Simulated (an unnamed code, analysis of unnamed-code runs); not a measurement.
# C_N (−1) in a 72-atom cell of AlN (P6_3mc)

Aim: the structure, spin and electronic states of C_N in AlN (P6_3mc) with charge −1. The model is a cell of 72 host atoms with 1 N taken out and 1 C put in.

Method: plane-wave PAW DFT, PBE; relaxation and single points of a defect supercell at fixed charge in a uniform background, in the unnamed code.

### Step 1. The starting structure

The cell holds 72 atoms: 36 Al, 35 N and 1 C. Its edges and angles: a = 9.389 Å, b = 9.389 Å, c = 10.035 Å, α = 90.0°, β = 90.0°, γ = 120.0°. It derives from AlN (space group P6_3mc). Nearest the centre at fractional (0.556, 0.444, 0.440): C35 at 0.00 Å, Al26 at 1.90 Å, Al58 at 1.90 Å, Al34 at 1.90 Å, Al33 at 1.91 Å, N28 at 3.09 Å, N32 at 3.09 Å, N60 at 3.09 Å. The cell carries charge −1.

Coordinates:

```xyz
72
Lattice="9.3893 0.0000 0.0000 -4.6946 8.1313 0.0000 0.0000 0.0000 10.0348" Properties=species:S:1:pos:R:3 pbc="T T T"
Al    1.5649    0.9035    2.5049
Al    0.0000    1.8070    5.0136
N     1.5649    0.9035    4.4192
N     0.0000    1.8070    1.9104
Al    1.5649    0.9035    7.5223
Al    0.0000    1.8070   10.0310
N     1.5649    0.9035    9.4366
N     0.0000    1.8070    6.9279
Al    0.0000    3.6139    2.5049
Al   -1.5649    4.5174    5.0136
N     0.0000    3.6139    4.4192
N    -1.5649    4.5174    1.9104
Al    0.0000    3.6139    7.5223
Al   -1.5649    4.5174   10.0310
N     0.0000    3.6139    9.4366
N    -1.5649    4.5174    6.9279
Al   -1.5649    6.3244    2.5049
Al   -3.1298    7.2279    5.0136
N    -1.5649    6.3244    4.4192
N    -3.1298    7.2279    1.9104
Al   -1.5649    6.3244    7.5223
Al   -3.1298    7.2279   10.0310
N    -1.5649    6.3244    9.4366
N    -3.1298    7.2279    6.9279
Al    4.6946    0.9035    2.5049
Al    3.1298    1.8070    5.0136
N     4.6946    0.9035    4.4192
N     3.1298    1.8070    1.9104
Al    4.6946    0.9035    7.5223
Al    3.1298    1.8070   10.0310
N     4.6946    0.9035    9.4366
N     3.1298    1.8070    6.9279
Al    3.1298    3.6139    2.5049
Al    1.5649    4.5174    5.0136
C     3.1298    3.6139    4.4192
N     1.5649    4.5174    1.9104
Al    3.1298    3.6139    7.5223
Al    1.5649    4.5174   10.0310
N     3.1298    3.6139    9.4366
N     1.5649    4.5174    6.9279
Al    1.5649    6.3244    2.5049
Al    0.0000    7.2279    5.0136
N     1.5649    6.3244    4.4192
N     0.0000    7.2279    1.9104
Al    1.5649    6.3244    7.5223
Al    0.0000    7.2279   10.0310
N     1.5649    6.3244    9.4366
N     0.0000    7.2279    6.9279
Al    7.8244    0.9035    2.5049
Al    6.2595    1.8070    5.0136
N     7.8244    0.9035    4.4192
N     6.2595    1.8070    1.9104
Al    7.8244    0.9035    7.5223
Al    6.2595    1.8070   10.0310
N     7.8244    0.9035    9.4366
N     6.2595    1.8070    6.9279
Al    6.2595    3.6139    2.5049
Al    4.6946    4.5174    5.0136
N     6.2595    3.6139    4.4192
N     4.6946    4.5174    1.9104
Al    6.2595    3.6139    7.5223
Al    4.6946    4.5174   10.0310
N     6.2595    3.6139    9.4366
N     4.6946    4.5174    6.9279
Al    4.6946    6.3244    2.5049
Al    3.1298    7.2279    5.0136
N     4.6946    6.3244    4.4192
N     3.1298    7.2279    1.9104
Al    4.6946    6.3244    7.5223
Al    3.1298    7.2279   10.0310
N     4.6946    6.3244    9.4366
N     3.1298    7.2279    6.9279
```

The host's dielectric constants go in as inputs: (4.49, 4.49, 4.72) for the electrons alone, (8.15, 8.15, 9.65) with the ions, computed on the host (DFPT, PBEsol, on the r2SCAN cell), and a cell off the functional's own equilibrium shifts the ionic part.

The cell's shortest repeat is 9.4 Å.

### Step 2. Relaxation, PBE

Each atom starts 0.05 Å or so off its site in a random direction: a symmetric start keeps its symmetry, and would miss off-centre moves and Jahn–Teller distortions. Forces are taken at the zone centre alone. The cell holds 1 electron more than the neutral one, with a uniform background that keeps it neutral on the whole.

Input file qm1.relax_smeared/input.yaml:

```yaml
crystal:
  lattice:
    - [9.38927087, 9.0e-08, 0.0]
    - [-4.69463551, 8.13134706, 0.0]
    - [0.0, 0.0, 10.03480661]
  atoms:
    - { symbol: Al, position: [0.22222222, 0.11111111, 0.24961769] }
    - { symbol: Al, position: [0.11111111, 0.22222222, 0.49961769] }
    - { symbol: "N", position: [0.22222222, 0.11111111, 0.44038231] }
    - { symbol: "N", position: [0.11111111, 0.22222222, 0.19038231] }
    - { symbol: Al, position: [0.22222222, 0.11111111, 0.74961769] }
    - { symbol: Al, position: [0.11111111, 0.22222222, 0.99961769] }
    - { symbol: "N", position: [0.22222222, 0.11111111, 0.94038231] }
    - { symbol: "N", position: [0.11111111, 0.22222222, 0.69038231] }
    - { symbol: Al, position: [0.22222222, 0.44444444, 0.24961769] }
    - { symbol: Al, position: [0.11111111, 0.55555556, 0.49961769] }
    - { symbol: "N", position: [0.22222222, 0.44444444, 0.44038231] }
    - { symbol: "N", position: [0.11111111, 0.55555556, 0.19038231] }
    - { symbol: Al, position: [0.22222222, 0.44444444, 0.74961769] }
    - { symbol: Al, position: [0.11111111, 0.55555556, 0.99961769] }
    - { symbol: "N", position: [0.22222222, 0.44444444, 0.94038231] }
    - { symbol: "N", position: [0.11111111, 0.55555556, 0.69038231] }
    - { symbol: Al, position: [0.22222222, 0.77777778, 0.24961769] }
    - { symbol: Al, position: [0.11111111, 0.88888889, 0.49961769] }
    - { symbol: "N", position: [0.22222222, 0.77777778, 0.44038231] }
    - { symbol: "N", position: [0.11111111, 0.88888889, 0.19038231] }
    - { symbol: Al, position: [0.22222222, 0.77777778, 0.74961769] }
    - { symbol: Al, position: [0.11111111, 0.88888889, 0.99961769] }
    - { symbol: "N", position: [0.22222222, 0.77777778, 0.94038231] }
    - { symbol: "N", position: [0.11111111, 0.88888889, 0.69038231] }
    - { symbol: Al, position: [0.55555556, 0.11111111, 0.24961769] }
    - { symbol: Al, position: [0.44444444, 0.22222222, 0.49961769] }
    - { symbol: "N", position: [0.55555556, 0.11111111, 0.44038231] }
    - { symbol: "N", position: [0.44444444, 0.22222222, 0.19038231] }
    - { symbol: Al, position: [0.55555556, 0.11111111, 0.74961769] }
    - { symbol: Al, position: [0.44444444, 0.22222222, 0.99961769] }
    - { symbol: "N", position: [0.55555556, 0.11111111, 0.94038231] }
    - { symbol: "N", position: [0.44444444, 0.22222222, 0.69038231] }
    - { symbol: Al, position: [0.55555556, 0.44444444, 0.24961769] }
    - { symbol: Al, position: [0.44444444, 0.55555556, 0.49961769] }
    - { symbol: C, position: [0.55555556, 0.44444444, 0.44038231] }
    - { symbol: "N", position: [0.44444444, 0.55555556, 0.19038231] }
    - { symbol: Al, position: [0.55555556, 0.44444444, 0.74961769] }
    - { symbol: Al, position: [0.44444444, 0.55555556, 0.99961769] }
    - { symbol: "N", position: [0.55555556, 0.44444444, 0.94038231] }
    - { symbol: "N", position: [0.44444444, 0.55555556, 0.69038231] }
    - { symbol: Al, position: [0.55555556, 0.77777778, 0.24961769] }
    - { symbol: Al, position: [0.44444444, 0.88888889, 0.49961769] }
    - { symbol: "N", position: [0.55555556, 0.77777778, 0.44038231] }
    - { symbol: "N", position: [0.44444444, 0.88888889, 0.19038231] }
    - { symbol: Al, position: [0.55555556, 0.77777778, 0.74961769] }
    - { symbol: Al, position: [0.44444444, 0.88888889, 0.99961769] }
    - { symbol: "N", position: [0.55555556, 0.77777778, 0.94038231] }
    - { symbol: "N", position: [0.44444444, 0.88888889, 0.69038231] }
    - { symbol: Al, position: [0.88888889, 0.11111111, 0.24961769] }
    - { symbol: Al, position: [0.77777778, 0.22222222, 0.49961769] }
    - { symbol: "N", position: [0.88888889, 0.11111111, 0.44038231] }
    - { symbol: "N", position: [0.77777778, 0.22222222, 0.19038231] }
    - { symbol: Al, position: [0.88888889, 0.11111111, 0.74961769] }
    - { symbol: Al, position: [0.77777778, 0.22222222, 0.99961769] }
    - { symbol: "N", position: [0.88888889, 0.11111111, 0.94038231] }
    - { symbol: "N", position: [0.77777778, 0.22222222, 0.69038231] }
    - { symbol: Al, position: [0.88888889, 0.44444444, 0.24961769] }
    - { symbol: Al, position: [0.77777778, 0.55555556, 0.49961769] }
    - { symbol: "N", position: [0.88888889, 0.44444444, 0.44038231] }
    - { symbol: "N", position: [0.77777778, 0.55555556, 0.19038231] }
    - { symbol: Al, position: [0.88888889, 0.44444444, 0.74961769] }
    - { symbol: Al, position: [0.77777778, 0.55555556, 0.99961769] }
    - { symbol: "N", position: [0.88888889, 0.44444444, 0.94038231] }
    - { symbol: "N", position: [0.77777778, 0.55555556, 0.69038231] }
    - { symbol: Al, position: [0.88888889, 0.77777778, 0.24961769] }
    - { symbol: Al, position: [0.77777778, 0.88888889, 0.49961769] }
    - { symbol: "N", position: [0.88888889, 0.77777778, 0.44038231] }
    - { symbol: "N", position: [0.77777778, 0.88888889, 0.19038231] }
    - { symbol: Al, position: [0.88888889, 0.77777778, 0.74961769] }
    - { symbol: Al, position: [0.77777778, 0.88888889, 0.99961769] }
    - { symbol: "N", position: [0.88888889, 0.77777778, 0.94038231] }
    - { symbol: "N", position: [0.77777778, 0.88888889, 0.69038231] }
  host:
    repeats: [3, 3, 2]
    atoms:
      - { symbol: Al, position: [0.66666667, 0.33333333, 0.49923537] }
      - { symbol: Al, position: [0.33333333, 0.66666667, 0.99923537] }
      - { symbol: "N", position: [0.66666667, 0.33333333, 0.88076463] }
      - { symbol: "N", position: [0.33333333, 0.66666667, 0.38076463] }
total_charge: -1
basis:
  ecutwfc: 420
  xc_grid: 2
hamiltonian:
  xc: pbe
  pseudopotentials: { kind: paw, paw: { folder: soft_1 } }
kpoints:
  mp_grid: { grid: [1, 1, 1] }
scf:
  occupations: { method: fermi_dirac, width: 0.01 }
  max_iter: 80
output:
  forces: true
  charged_corrections:
    epsilon: [4.49, 4.49, 4.72]
    static_epsilon: [8.15, 8.15, 9.65]
    defect_position: [0.555556, 0.444444, 0.440382]
relax:
  f_tol: 0.01
  max_steps: 80
  random_displacement: { amplitude: 0.05, seed: 5746 }
checkpoint:
  write: "../qm1.relax_smeared.run"
  compress: false
  write_wavefunctions: true
  write_every: 100000
```

The run is started by

```sh
$ dft run input.yaml --threads 4 --pin off --max-ram 7536MiB --backend cpu --events-out ev --progress --plain --runs-dir out
```

Numbers of over 12 decimals in the logs are rounded to 6 here.

Output:

```text
[... repeated set-up lines and file paths are left out, and long positions are rounded to six places ...]
Engine: dft, aarch64-unknown-linux-gnu
Pseudopotentials: kind: paw
Pseudopotential: Al, paw, valence charge 3, recommended cutoff 420 eV (normal), soft_1/Al.paw
Pseudopotential: N, paw, valence charge 5, recommended cutoff 420 eV (normal), soft_1/N.paw
Pseudopotential: C, paw, valence charge 4, recommended cutoff 420 eV (normal), soft_1/C.paw
Functional definition: PBE
  parameter kappa = 0.804
  parameter beta = 0.066725
  exchange = pbe_x(kappa = kappa, mu = beta*pi^2/3)
  correlation = pbe_c(beta = beta)
Crystal: 72 atoms, lattice volume = 766.132 Å³
Basis set: ecut = 420 eV, 14913 PW (Γ), exchange–correlation on 128×128×144 points (8 copies of the dense FFT grid, shifted against one another)
Bands: 216, of which v1, the nominal top of the filled ones, is band 144 counted from 1 (143 counted from 0)
Symmetry: 1 space group operations
k-points: 1
Non-local potential: Al, projectors of the file, l = 0: 2, l = 1: 2, l = 2: 1
Non-local potential: N, projectors of the file, l = 0: 2, l = 1: 2, l = 2: 1
Non-local potential: C, projectors of the file, l = 0: 2, l = 1: 2, l = 2: 1
PAW form: soft (Blöchl's): semilocal exchange-correlation on the pseudo side does not see the compensation charge
PAW one-centre angular grid: Al, 110 points (default); XC on 64 Gauss nodes
PAW one-centre angular grid: N, 110 points (default); XC on 64 Gauss nodes
PAW one-centre angular grid: C, 110 points (default); XC on 64 Gauss nodes
Initial density: superposition of atomic densities (chi_scale 0.1, normalization cell, long waves kept (reshape's long-wave potential 0.15 eV rms))
Initial wavefunctions: pseudopotential atomic-orbital guess
Functional: x = pbe(κ = 0.804, μ = 0.219515), c = pbe(β = 0.066725)
SCF iter   1: F=—  HF=-33175.403034 eV  |F-HF|=—  |Δ(HF+E_count)|=         —  Δρ=1.35e-1  dr2=1.79e2  ethr=3.10e-3  ⟨swp⟩=6.0  Hψ=958  notcnv=0  defer=5
preconditioner: auto → Resta (q_TF=auto, 2.318 Å⁻¹)  ε∞=3.7  [insulator: Δε(μ)=5.146 eV  Ē_g=13.968 eV  σ=0.010 eV  W_gap=1.00  n_scr=156 (ndim 8)  ℏωp=22.8 eV  f_vac=0.000  D(μ)=0.00/eV (n_scr^D=0)  ε∞_Penn≈3.7]
SCF iter   2: F=—  HF=-33124.418336 eV  |F-HF|=—  |Δ(HF+E_count)|=    5.10e1  Δρ=4.58e-2  dr2=1.07e1  ethr=3.10e-3  ⟨swp⟩=3.0  Hψ=460  notcnv=0  defer=68
SCF iter   3: F=—  HF=-33122.600158 eV  |F-HF|=—  |Δ(HF+E_count)|=    1.82e0  Δρ=2.36e-2  dr2=2.81e0  ethr=3.10e-3  ⟨swp⟩=2.0  Hψ=250  notcnv=0  defer=68
SCF iter   4: F=—  HF=-33122.381351 eV  |F-HF|=—  |Δ(HF+E_count)|=   2.19e-1  Δρ=3.56e-3  dr2=1.19e-1  ethr=9.76e-4  ⟨swp⟩=2.0  Hψ=362  notcnv=0  defer=68
SCF iter   5: F=—  HF=-33122.376231 eV  |F-HF|=—  |Δ(HF+E_count)|=   5.12e-3  Δρ=1.18e-3  dr2=8.31e-3  ethr=4.13e-5  ⟨swp⟩=3.0  Hψ=262  notcnv=0  defer=68
SCF iter   6: F=—  HF=-33122.383125 eV  |F-HF|=—  |Δ(HF+E_count)|=   6.89e-3  Δρ=3.99e-4  dr2=1.20e-3  ethr=2.89e-6  ⟨swp⟩=2.0  Hψ=363  notcnv=0  defer=68
SCF iter   7: F=—  HF=-33122.383822 eV  |F-HF|=—  |Δ(HF+E_count)|=   6.97e-4  Δρ=1.72e-4  dr2=2.33e-4  ethr=4.18e-7  ⟨swp⟩=2.0  Hψ=291  notcnv=0  defer=68
SCF iter   8: F=—  HF=-33122.383813 eV  |F-HF|=—  |Δ(HF+E_count)|=   9.32e-6  Δρ=3.34e-5  dr2=8.73e-6  ethr=8.08e-8  ⟨swp⟩=2.0  Hψ=258  notcnv=0  defer=68
SCF iter   9: F=-33122.383816 eV  HF=-33122.383817 eV  |F-HF|=1.14e-6  |Δ(HF+E_count)|=   3.97e-6  Δρ=1.49e-5  dr2=1.66e-6  ethr=8.68e-10  ⟨swp⟩=3.0  Hψ=508  notcnv=0
SCF 1 converged in 9 iterations: F = -33122.383816 eV  dr2 = 1.66e-6
  greatest PAW one-centre occupation: 0.788 electrons in one spin orbital (limit 2), on the N atom at site 35 (counted from 0), in its partial waves of l = 0
relax step   1: F+E_penalty+E_count = -33122.38381600 eV  Δ(F+E_penalty+E_count) = +0.000e0 eV  max|allowed force component| = 1.817e0 eV/Å  Δτ_max = 0.0000 Å  (9 SCF iters, dr2 threshold 2.50e-6 eV, accepted)
[... the SCF cycles and remarks between the steps are left out from here to the last step ...]
relax step   2: F+E_penalty+E_count = -33123.85042200 eV  Δ(F+E_penalty+E_count) = -1.467e0 eV  max|allowed force component| = 8.331e-1 eV/Å  Δτ_max = 0.0753 Å  (5 SCF iters, dr2 threshold 1.00e-4 eV, accepted)
relax step   3: F+E_penalty+E_count = -33124.43374973 eV  Δ(F+E_penalty+E_count) = -5.833e-1 eV  max|allowed force component| = 3.297e-2 eV/Å  Δτ_max = 0.0451 Å  (5 SCF iters, dr2 threshold 4.34e-5 eV, accepted)
relax step   4: F+E_penalty+E_count = -33124.43375596 eV  Δ(F+E_penalty+E_count) = -6.236e-6 eV  max|allowed force component| = 3.291e-2 eV/Å  Δτ_max = 0.0000 Å  (4 SCF iters, accepted)
SCF iter   1: F=—  HF=-33124.434347 eV  |F-HF|=—  |Δ(HF+E_count)|=         —  Δρ=2.72e-4  dr2=8.26e-4  ethr=3.50e-6  ⟨swp⟩=5.0  Hψ=481  notcnv=0  defer=64
SCF iter   2: F=—  HF=-33124.434135 eV  |F-HF|=—  |Δ(HF+E_count)|=   2.11e-4  Δρ=1.28e-4  dr2=1.58e-4  ethr=2.87e-7  ⟨swp⟩=2.0  Hψ=354  notcnv=0  defer=64
SCF iter   3: F=—  HF=-33124.434086 eV  |F-HF|=—  |Δ(HF+E_count)|=   4.93e-5  Δρ=4.50e-5  dr2=1.33e-5  ethr=5.50e-8  ⟨swp⟩=2.0  Hψ=260  notcnv=0  defer=64
SCF iter   4: F=—  HF=-33124.434581 eV  |F-HF|=—  |Δ(HF+E_count)|=   4.95e-4  Δρ=1.45e-5  dr2=1.68e-6  ethr=4.60e-9  ⟨swp⟩=2.0  Hψ=296  notcnv=0  defer=64
SCF iter   5: F=—  HF=-33124.434581 eV  |F-HF|=—  |Δ(HF+E_count)|=   1.62e-8  Δρ=4.55e-6  dr2=1.75e-7  ethr=5.84e-10  ⟨swp⟩=2.0  Hψ=253  notcnv=0  defer=64
SCF iter   6: F=-33124.434581 eV  HF=-33124.434581 eV  |F-HF|=8.91e-9  |Δ(HF+E_count)|=   2.00e-8  Δρ=1.68e-6  dr2=2.00e-8  ethr=3.47e-11  ⟨swp⟩=3.0  Hψ=508  notcnv=0
SCF 5 converged in 6 iterations: F = -33124.434581 eV  dr2 = 2.00e-8
relax step   5: F+E_penalty+E_count = -33124.43458092 eV  Δ(F+E_penalty+E_count) = -8.250e-4 eV  max|allowed force component| = 5.286e-3 eV/Å  Δτ_max = 0.0027 Å  (6 SCF iters, accepted)
NSCF: frozen V_eff on 1 k-points
the band table was solved once a step of the walk had ended and its energy, with any forces and stress, was formed, with the checks that follow a solve (1140 applications of the Hamiltonian). They found nothing against the state; [...]
SCF converged after 6 iterations
Free energy (F): -33124.434581 eV
Harris-Foulkes:  -33124.434581 eV  (|F-HF|=8.91e-9)
Internal energy: -33124.434581 eV  (E = F + TS)
E sigma→0 (E₀):  -33124.434581 eV
Fermi energy:    9.420440 eV
--- Per-component energies (eV) ---
  E_band       = 530.786820
  E_kinetic    = 5604.974789
  E_local      = -7554.746805  (includes V_loc(G=0)·N_el)
  E_nonlocal   = 1586.518657
  E_hartree    = 2793.850809
  E_xc         = -3557.858607
  E_vxc        = -3840.072454  (∫ρ·V_xc dr)
  E_paw        = -21493.920606  (= ΣΔE_a)
  E_vpaw       = -853.617172  (= ΣTr[D̂ρ^β])
  E_aug_tail   = 0.030367  (compensation charges beyond the density's cutoff)
  E_ewald      = -10503.283184
  E_smearing   = -0.000000  (= −TS)
  E_closure    = -0.000000  (closes the sum)
  E_deformation_potential = -16.870478  (in the stress; not in F)
  Σ components = -33124.434581   (vs F -33124.434581, Δ=0.00e0)
--- Forces (eV/Å), atoms counted from 1 ---
  atom   1  Al     0.00021684     0.00120495     0.00335545
  atom   2  Al     0.00005418     0.00031267    -0.00118549
  [... 23 atoms left out ...]
  atom  26  Al     0.00052313     0.00032450    -0.00312807
  [... 1 atom left out ...]
  atom  28  N     -0.00137909    -0.00270890    -0.00276417
  [... 3 atoms left out ...]
  atom  32  N     -0.00076625    -0.00079258     0.00136205
  atom  33  Al     0.00005093    -0.00007208     0.00528612
  atom  34  Al    -0.00032250     0.00005083    -0.00298787
  atom  35  C      0.00112401    -0.00016018     0.00194450
  atom  36  N     -0.00218145     0.00147113    -0.00317914
  [... 21 atoms left out ...]
  atom  58  Al     0.00001489    -0.00016613    -0.00407793
  [... 1 atom left out ...]
  atom  60  N      0.00110777     0.00078525    -0.00326686
  [... 3 atoms left out ...]
  atom  64  N      0.00019395     0.00023021     0.00222923
  [... 8 atoms left out ...]
  max |Σ_I F_I| component: 2.05e-5 eV/Å
--- Charged-cell corrections in eV (Makov–Payne, q = -1.000 e, ε = [8.150, 8.150, 9.650]) ---
  F (periodic)     = -33124.434581  (uncorrected; the corrections below are reported, never added to it)
  E_corr1          = +0.260789  (monopole, q²α_M/2ε̄L, of the cell on which ε is isotropic)
  F Makov-Payne    = -33124.173791  (F + E_corr1; no measured alignment; for a localised charge, not one spread in a band: unchecked)
  no potential alignment in this run, which stands beside a crystal: run the host's input off dft write-host-input, and read the two finished runs by dft place-levels (neither reads a slab, a wire or a sheet, whose cell leaves a vacuum)
--- Band table (eV) ---
  k-point 0: bands = ["-8.0972", "-7.2512", "-7.2078", "-6.9558", [... 208 left out ...] "17.2352", "17.2354", "17.4948", "17.9285"]
--- Relaxed structure (5 steps of the walk, 5 accepted, 0 SCFs on fresh bases) ---
  F+E_penalty+E_count = -33124.43458092 eV   max|allowed force component| = 5.286e-3 eV/Å
  atoms:
    - { symbol: Al, position: [0.223590, 0.111751, 0.250149] }
    - { symbol: Al, position: [0.112477, 0.223038, 0.498820] }
    [... 23 atoms left out ...]
    - { symbol: Al, position: [0.444447, 0.222469, 0.500194] }
    [... 1 atom left out ...]
    - { symbol: N, position: [0.443649, 0.220831, 0.187099] }
    [... 3 atoms left out ...]
    - { symbol: N, position: [0.442380, 0.218331, 0.693952] }
    - { symbol: Al, position: [0.555488, 0.444547, 0.251996] }
    - { symbol: Al, position: [0.444420, 0.555574, 0.500200] }
    - { symbol: C, position: [0.555471, 0.444551, 0.443774] }
    - { symbol: N, position: [0.443613, 0.556386, 0.187101] }
    [... 21 atoms left out ...]
    - { symbol: Al, position: [0.777555, 0.555594, 0.500196] }
    [... 1 atom left out ...]
    - { symbol: N, position: [0.779211, 0.556412, 0.187106] }
    [... 3 atoms left out ...]
    - { symbol: N, position: [0.781699, 0.557663, 0.693945] }
    [... 8 atoms left out ...]
```

It took 20 s on 4 threads of Arm Neoverse V1, shared host; peak memory 0.85 GiB; 72 s of CPU time.

Step by step:

| step | energy less that of the first step (eV) | largest force component (eV/Å) |
| --- | --- | --- |
| 1 | 0.0000 | 1.8171 |
| 2 | -1.4666 | 0.8331 |
| 3 | -2.0499 | 0.0330 |
| 4 | -2.0499 | 0.0329 |
| 5 | -2.0508 | 0.0053 |

The atoms that moved most (Å, from the sites as typed, ahead of the random displacement, the mean shift of all atoms taken out):

| atom | dx | dy | dz | length |
| --- | --- | --- | --- | --- |
| Al37 | 0.000 | 0.000 | -0.073 | 0.073 |
| N40 | -0.028 | 0.016 | 0.033 | 0.046 |
| N64 | 0.028 | 0.016 | 0.033 | 0.046 |
| N32 | 0.000 | -0.032 | 0.033 | 0.046 |
| N28 | 0.000 | -0.012 | -0.036 | 0.038 |
| N60 | 0.011 | 0.006 | -0.036 | 0.038 |
| N36 | -0.010 | 0.006 | -0.036 | 0.038 |
| N39 | 0.000 | 0.000 | -0.036 | 0.036 |

The largest force component ends at 0.0053 eV/Å, within the tolerance of 0.01 eV/Å. The energy fell by 2.05 eV, counted from the randomly displaced start.

Neighbours of C35 at the end:

| atom | distance (Å) |
| --- | --- |
| Al34 | 1.892 |
| Al26 | 1.892 |
| Al58 | 1.893 |
| Al33 | 1.924 |
| Al37 | 2.999 |
| N64 | 3.112 |
| N32 | 3.112 |
| N40 | 3.112 |
| N36 | 3.153 |
| N28 | 3.153 |
| N60 | 3.153 |
| N3 | 3.154 |
| N43 | 3.154 |
| N59 | 3.154 |
| N11 | 3.154 |
| N67 | 3.154 |

(Continued in part 2 of 2.)

[Logs are printed without paths, hosts, clocks, repeated set-up lines and the standing remarks that a program may print on its own settings, such as how far it seeks lower states.]

[Hosts, paths, dates, database ids (printed as entryN), source tags and the programs' standing remarks are cut or masked in the printed files.]

[A defect's name tells the site on which it was built; relaxed atoms can leave that site.]

[For some hosts the program warned that the k-mesh of the response run may be too coarse for force constants and the static dielectric constant; such warnings are not shown here.]
